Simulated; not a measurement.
# Charge state 0 of V_Sn in SnO2 (P4_2/mnm), part 2 of 2

One charge state (0) of a vacancy in SnO2 (P4_2/mnm), run in a cell of 72 host atoms with 1 Sn taken out.

Plane-wave PAW DFT, r2SCAN; relaxation and single points of a defect supercell.

So far: Starting point; Geometry, r2SCAN.

**2. Geometry, r2SCAN (continued)**

Level of this step: plane-wave PAW DFT, r2SCAN; relaxation of all atoms of a defect supercell; PAW set soft_1.

Relaxation path:

| step | energy less that of the first step (eV) | largest force component (eV/Å) |
| --- | --- | --- |
| 1 | 0.0000 | 2.0318 |
| 2 | -1.6621 | 0.8449 |
| 3 | -1.9575 | 0.1556 |
| 4 | -1.9654 | 0.0409 |
| 5 | -1.9627 | 0.0523 |
| 6 | -1.9656 | 0.0301 |
| 7 | -1.9665 | 0.0061 |

Relaxation step 5 was tried and not accepted.

The atoms that moved most (Å, from the sites as typed, ahead of the random displacement, the mean shift of all atoms taken out):

| atom | dx | dy | dz | length |
| --- | --- | --- | --- | --- |
| O28 | -0.025 | 0.070 | -0.118 | 0.139 |
| O51 | 0.026 | -0.069 | 0.118 | 0.139 |
| O34 | -0.070 | 0.025 | 0.118 | 0.139 |
| O45 | 0.071 | -0.024 | -0.117 | 0.139 |
| O29 | -0.037 | 0.028 | -0.010 | 0.047 |
| O42 | 0.036 | -0.027 | 0.010 | 0.046 |
| O24 | -0.027 | 0.036 | 0.010 | 0.046 |
| O47 | 0.027 | -0.036 | -0.010 | 0.046 |

The largest force component ends at 0.0061 eV/Å, within the tolerance of 0.02 eV/Å. The energy fell by 1.97 eV, counted from the randomly displaced start.

The atoms nearest to the centre after the run:

| atom | distance (Å) |
| --- | --- |
| O18 | 2.055 |
| O70 | 2.066 |
| O45 | 2.198 |
| O28 | 2.198 |
| O34 | 2.200 |
| O51 | 2.202 |
| Sn62 | 3.168 |
| Sn56 | 3.172 |

**3. Single point on the relaxed structure**

Defect states can disperse in a cell of this size, so the energy is taken again at a 2×2×2 shifted mesh, on the relaxed structure. This run also reports how far each state near the gap is spread.

The sampling is now a 2×2×2 shifted mesh.

Input file q0.point/input.yaml:

```yaml
crystal:
  checkpoint: "../q0.relax_smeared.run"
  host: checkpoint
basis:
  ecutwfc: 500
  xc_grid: 2
hamiltonian:
  xc: r2scan
  pseudopotentials: { kind: paw, paw: { folder: soft_1 } }
kpoints:
  mp_grid: { grid: [2, 2, 2], shift: [0.5, 0.5, 0.5] }
scf:
  occupations: { method: fermi_dirac, width: 0.01 }
  max_iter: 80
output:
  forces: true
  eigenvalues: true
  charged_corrections:
    epsilon: [4.6, 4.6, 4.91]
    static_epsilon: [13.48, 13.48, 10.42]
    defect_position: [0.5, 0.5, 0.666667]
  eigenstates: { localisation: true }
  populations: true
  band_densities: [{ bands: [v1, v1] }, { bands: [c1, c1] }]
  write_density: true
  write_potential: true
  volumetric_format: npy
checkpoint:
  read: "../q0.relax_smeared.run"
  write: "../q0.point.run"
  compress: false
  write_wavefunctions: false
  write_every: 100000
```

Command:

```bash
> dft run input.yaml --threads 8 --pin off --max-ram 15073MiB --backend cpu --events-out ev --progress --plain --runs-dir out
```

Numbers of over 12 decimals in the logs are rounded to 6 here.

Output:

```text
[...]
crystal.checkpoint: the structure is that of <dir>, a `relax` run, at its step 7: its result, under r2scan at a charge of 0 e; 71 atoms read, 0 with a starting moment; crystal.structure_sha256 for this input is
[...]
Crystal: 71 atoms, lattice volume = 869.415 Å³
Basis set: ecut = 500 eV, 22119 PW (Γ), exchange–correlation on 144×144×144 points (8 copies of the dense FFT grid, shifted against one another)
Bands: 376, of which v1, the nominal top of the filled ones, is band 305 counted from 1 (304 counted from 0)
Symmetry: 1 space group operations
[...]
k-points: 4 of 8 (time reversal used)
[...]
Stability of the state it starts from, as read at its close in the unpolarized treatment: not read negative (Ritz values of 1 − χ₀K, real part plus size of imaginary part, from 1.1 to 1.3, by its mixing steps under no symmetry)
[...]
SCF iter  15: F=-166177.398300 eV  HF=-166177.398300 eV  |F-HF|=5.35e-8  |Δ(HF+E_count)|=   2.06e-8  Δρ=3.07e-6  dr2=6.88e-8  dr2_τ=2.55e-9  ethr=1.64e-11  ⟨swp⟩=13.5  Hψ=10362  notcnv=0
SCF 1 converged in 15 iterations: F = -166177.398300 eV  dr2 = 6.88e-8
[...]
SCF converged after 15 iterations
Free energy (F): -166177.398300 eV
[...]
Internal energy: -166177.376614 eV  (E = F + TS)
E sigma→0 (E₀):  -166177.387457 eV
Entropy (-TS):   -0.021686 eV (-0.305 meV/atom)
Fermi energy:    8.145755 eV
[...]
--- Forces (eV/Å), atoms counted from 1 ---
  atom   1  Sn     0.00846606     0.00926691    -0.04270504
  atom   2  Sn     0.00519562    -0.00082139     0.01952273
  [... 15 atoms left out ...]
  atom  18  O     -0.01992705    -0.02661620    -0.02229127
  [... 9 atoms left out ...]
  atom  28  O     -0.04352020    -0.02180574    -0.00769066
  [... 5 atoms left out ...]
  atom  34  O      0.02057518     0.04346574     0.01058378
  atom  35  O      0.00764223     0.00635465     0.00268281
  [... 9 atoms left out ...]
  atom  45  O     -0.02437860    -0.04405106    -0.01225321
  [... 5 atoms left out ...]
  atom  51  O      0.03859422     0.02266425     0.00899675
  [... 1 atom left out ...]
  atom  53  O      0.00877099     0.00340984     0.00186365
  [... 2 atoms left out ...]
  atom  56  Sn    -0.02957069    -0.03034545    -0.00770566
  [... 5 atoms left out ...]
  atom  62  Sn     0.03266119     0.03392219     0.00678128
  [... 7 atoms left out ...]
  atom  70  O      0.02233006     0.02382929     0.02339487
  [... 1 atom left out ...]
  max |Σ_I F_I| component: 4.46e-4 eV/Å
--- Band table (eV) ---
[...]
[... further k-points left out ...]
--- Löwdin populations: 71 sites ---
  site symbol       q [e]
     0     Sn     12.1424
     1     Sn     12.1431
  [... 15 atoms left out ...]
    17      O      6.6630
  [... 9 atoms left out ...]
    27      O      6.6912
  [... 5 atoms left out ...]
    33      O      6.6913
    34      O      6.8473
  [... 9 atoms left out ...]
    44      O      6.6912
  [... 5 atoms left out ...]
    50      O      6.6913
  [... 1 atom left out ...]
    52      O      6.8472
  [... 2 atoms left out ...]
    55     Sn     12.1249
  [... 5 atoms left out ...]
    61     Sn     12.1248
  [... 7 atoms left out ...]
    69      O      6.6629
  [... 1 atom left out ...]
  spilling = 0.005021 (of n_electrons = 610.000000)
--- Band densities, each state counted as filled ---
  window                                       electrons  max residual (eV)  cut levels
  bands: [v1, v1]                               2.000000             3.2e-9           0
  bands: [c1, c1]                               2.000000             2.3e-8           0
```

Elapsed: 1.7 min, on 8 threads of Arm Neoverse V2, shared host; peak memory 7.2 GiB.

Under r2SCAN at a 2×2×2 shifted mesh the largest force component on this structure is 0.04 eV/Å.

From eigenstates.tsv, first k-point; energies on the run's zero. The participation number counts the atoms that a state is spread over, of 71; bands count from 0.

| spin | band | energy (eV) | occupation | participation | largest share on | share |
| --- | --- | --- | --- | --- | --- | --- |
| both | 299 | 7.928 | 2.00 | 12.7 | O34 | 0.14 |
| both | 300 | 7.931 | 2.00 | 27.3 | O51 | 0.07 |
| both | 301 | 8.020 | 2.00 | 11.9 | O70 | 0.17 |
| both | 302 | 8.076 | 2.00 | 11.9 | O28 | 0.14 |
| both | 303 | 8.103 | 1.97 | 13.1 | O51 | 0.13 |
| both | 304 | 8.128 | 1.71 | 13.7 | O18 | 0.12 |
| both | 305 | 8.164 | 0.29 | 10.3 | O18 | 0.14 |
| both | 306 | 8.298 | 0.00 | 23.5 | O28 | 0.09 |
| both | 307 | 11.390 | 0.00 | 67.6 | Sn2 | 0.02 |
| both | 308 | 12.799 | 0.00 | 46.5 | Sn38 | 0.04 |
| both | 309 | 12.987 | 0.00 | 50.0 | Sn14 | 0.05 |

Valence electrons by atom (Löwdin), nearest atoms first, with the excess over far atoms of the same element, which can also hold differences between inequivalent host sites (the log counts sites from 0):

| atom | distance from the centre (Å) | electrons | excess |
| --- | --- | --- | --- |
| O18 | 2.05 | 6.663 | -0.187 |
| O70 | 2.07 | 6.663 | -0.187 |
| O45 | 2.20 | 6.691 | -0.159 |
| O28 | 2.20 | 6.691 | -0.159 |
| O34 | 2.20 | 6.691 | -0.158 |
| O51 | 2.20 | 6.691 | -0.159 |
| Sn62 | 3.17 | 12.125 | -0.016 |
| Sn56 | 3.17 | 12.125 | -0.016 |

Valence density in the ab plane at fractional z = 0.667, through the centre, with atoms of Sn and O within 0.45 Å of it. It is the smooth field of the valence electrons, not physical close to the nuclei.

Values in units of 1e0 e/Å³, 13 rows by 16 columns, each cell a mean:
```
5.1 0.9 0.1 0.0 0.2 0.6 0.6 3.6 5.1 0.9 0.1 0.0 0.2 0.5 0.6 3.6
0.2 0.1 0.1 0.1 1.1 5.3 2.6 0.4 0.2 0.1 0.1 0.1 0.9 5.0 2.8 0.4
0.0 0.1 0.1 0.2 0.7 2.9 1.5 0.2 0.0 0.1 0.1 0.2 0.7 3.0 1.7 0.2
0.1 0.7 2.2 0.9 0.2 0.2 0.1 0.0 0.1 0.5 1.9 1.0 0.2 0.2 0.1 0.0
0.2 1.7 6.0 2.2 0.2 0.0 0.0 0.0 0.1 1.3 6.0 2.4 0.2 0.1 0.1 0.1
3.2 0.9 0.9 0.4 0.1 0.0 0.0 0.0 0.0 0.3 0.9 0.4 0.1 0.1 0.2 2.2
8.8 1.5 0.1 0.0 0.0 0.1 0.1 0.0 0.0 0.0 0.0 0.0 0.0 0.1 0.5 6.2
1.4 0.3 0.1 0.1 0.4 2.0 1.1 0.1 0.0 0.0 0.0 0.0 0.4 1.8 1.3 1.1
0.1 0.1 0.1 0.1 1.1 5.6 2.9 0.2 0.0 0.0 0.0 0.1 1.0 5.6 3.4 0.4
0.0 0.2 0.4 0.3 0.4 0.9 0.5 0.1 0.0 0.1 0.4 0.3 0.3 0.9 0.6 0.1
0.1 1.3 5.0 2.0 0.2 0.1 0.1 0.0 0.1 1.1 4.7 2.2 0.2 0.1 0.1 0.1
0.7 1.2 3.6 1.5 0.2 0.1 0.1 0.5 0.7 1.1 3.7 1.7 0.2 0.1 0.1 0.5
7.6 1.4 0.3 0.1 0.0 0.1 0.4 5.3 7.6 1.4 0.3 0.1 0.0 0.1 0.4 5.3
```
Columns run along a (9.5 Å), rows up along b (9.5 Å). Atoms in or near the plane, at fractional coordinates: Sn at (0.00, 0.00), O at (0.15, 0.15), O at (0.35, 0.35), Sn at (0.00, 0.50), O at (0.15, 0.66), O at (0.34, 0.85), Sn at (0.50, 0.00), O at (0.66, 0.15), O at (0.85, 0.34), O at (0.65, 0.65), O at (0.85, 0.85).

Electrostatic potential energy in the ab plane at fractional z = 0.667, through the centre, with atoms of Sn and O within 0.45 Å of it. With pseudopotentials it is smooth inside the atoms' cores, unlike the true potential.

Ten even steps from '_' (-29 eV) to '@' (18 eV), each cell a mean:
```
%%==::**%%@@@@@@@@%%##--==%%##::==##%%@@@@@@@@%%++::**
::::++##%%@@@@@@%%****++::::::--**%%%%@@@@@@##****==::
****##%%%%@@@@##::__..++##****##%%%%%%@@@@**..__--##**
%%%%%%%%%%%%%%**______++%%%%%%%%%%%%%%%%%%==____..##%%
@@@@@@@@%%%%%%##--..--%%@@@@@@@@@@%%%%%%%%**::..++%%@@
@@@@@@@@%%%%%%%%%%%%%%@@@@@@@@@@@@%%%%%%%%%%%%%%@@@@@@
@@@@%%++--**%%%%%%%%@@@@@@@@@@@@##====##%%%%%%%%@@@@@@
%%%%++____..##%%%%@@@@@@@@@@@@%%--____--%%%%%%%%%%%%%%
####++____..##@@@@@@@@@@@@@@@@%%--____--%%%%%%%%%%%%##
--==**====**@@@@@@@@@@@@@@@@@@@@##====##@@@@@@%%##++--
++::--##%%@@@@@@@@@@@@@@@@@@@@@@@@@@@@@@@@@@%%%%++::--
@@**::**%%@@@@@@@@@@@@@@@@@@@@@@@@@@@@@@@@@@%%##==::%%
%%==::**%%@@@@@@@@@@@@@@@@@@@@@@@@@@@@@@@@@@@@%%++::**
::::++##%%@@@@@@%%##%%@@@@@@@@@@@@@@@@@@@@@@%%##**==::
****##%%%%@@@@%%--__::##@@@@@@@@@@@@@@@@@@##..__--##**
%%%%%%%%%%%%%%**______++@@@@@@@@@@@@@@%%%%==____..##%%
@@@@@@@@%%%%%%##--__::##@@@@@@@@@@@@%%%%%%**....==%%@@
@@@@@@@@%%%%%%%%%%##%%@@@@@@@@@@@@@@%%%%%%%%####%%@@@@
@@@@%%**==**%%%%%%%%@@@@@@@@@@@@%%++++##%%%%%%%%@@@@@@
%%%%**..__..**%%%%%%%%%%%%%%@@%%==____--%%%%%%%%%%%%%%
####++____..##%%%%%%%%%%########::____--%%%%%%%%%%%%##
--==**==--**%%@@@@%%%%##==----++++----##@@@@@@%%##++--
++::--##%%@@@@@@@@%%##==::++==::++%%%%@@@@@@%%%%++::--
@@**::**%%@@@@@@@@%%**::++@@@@--==##%%@@@@@@%%##==::%%
```
Columns run along a (9.5 Å; values clipped at the 3rd and 97th percentile), rows up along b (9.5 Å). Atoms in or near the plane, at fractional coordinates: Sn at (0.00, 0.00), O at (0.15, 0.15), O at (0.35, 0.35), Sn at (0.00, 0.50), O at (0.15, 0.66), O at (0.34, 0.85), Sn at (0.50, 0.00), O at (0.66, 0.15), O at (0.85, 0.34), O at (0.65, 0.65), O at (0.85, 0.85).

**4. What came out**

```yaml
charge: 0
total_moment: none, the run has no spin polarisation
energy_over_the_lowest_state_of_this_charge_uncorrected: 1.32 eV
energy_gained_in_the_first_finished_relaxation_of_this_state_as_set_up: 1.97 eV, from the randomly displaced start
largest_displacement_from_the_ideal_sites: 0.14 Å
atoms_nearest_to_the_centre: O 2.05, O 2.07, O 2.20, O 2.20, O 2.20, O 2.20 Å
states_at_the_filling_edge: filled in part
```

**Reading.** At charge 0 the cell relaxes by 1.97 eV from its start (a figure that depends in part on that start) in its first finished relaxation; after the last one (r2SCAN) atoms stand up to 0.14 Å from the ideal sites. Another run of this charge, with another spin or start, lies 1.32 eV lower under r2SCAN at a 2×2×2 shifted mesh, so this is not the ground state. The energy fell by 1.966 eV from the randomly displaced start; against the sites as typed, O28 ends farthest off, by 0.14 Å, once the mean shift is taken out. Under r2SCAN at a 2×2×2 shifted mesh, some levels at the filling edge are filled in part, under a smearing of 0.01 eV. Fixed occupations did not converge here, and a width of 0.01 eV did. Limits: r2SCAN makes the gap too small and tends to spread out bound carriers; spin–orbit coupling, which can matter with heavy atoms, is left out.

[Logs are printed without paths, hosts, clocks, repeated set-up lines and the standing remarks that a program may print on its own settings, such as how far it seeks lower states.]

[Hosts, paths, dates, database ids (printed as entryN), source tags and the programs' standing remarks are cut or masked in the printed files.]

[A defect's name tells the site on which it was built; relaxed atoms can leave that site.]

[For some hosts the program warned that the k-mesh of the response run may be too coarse for force constants and the static dielectric constant; such warnings are not shown here.]
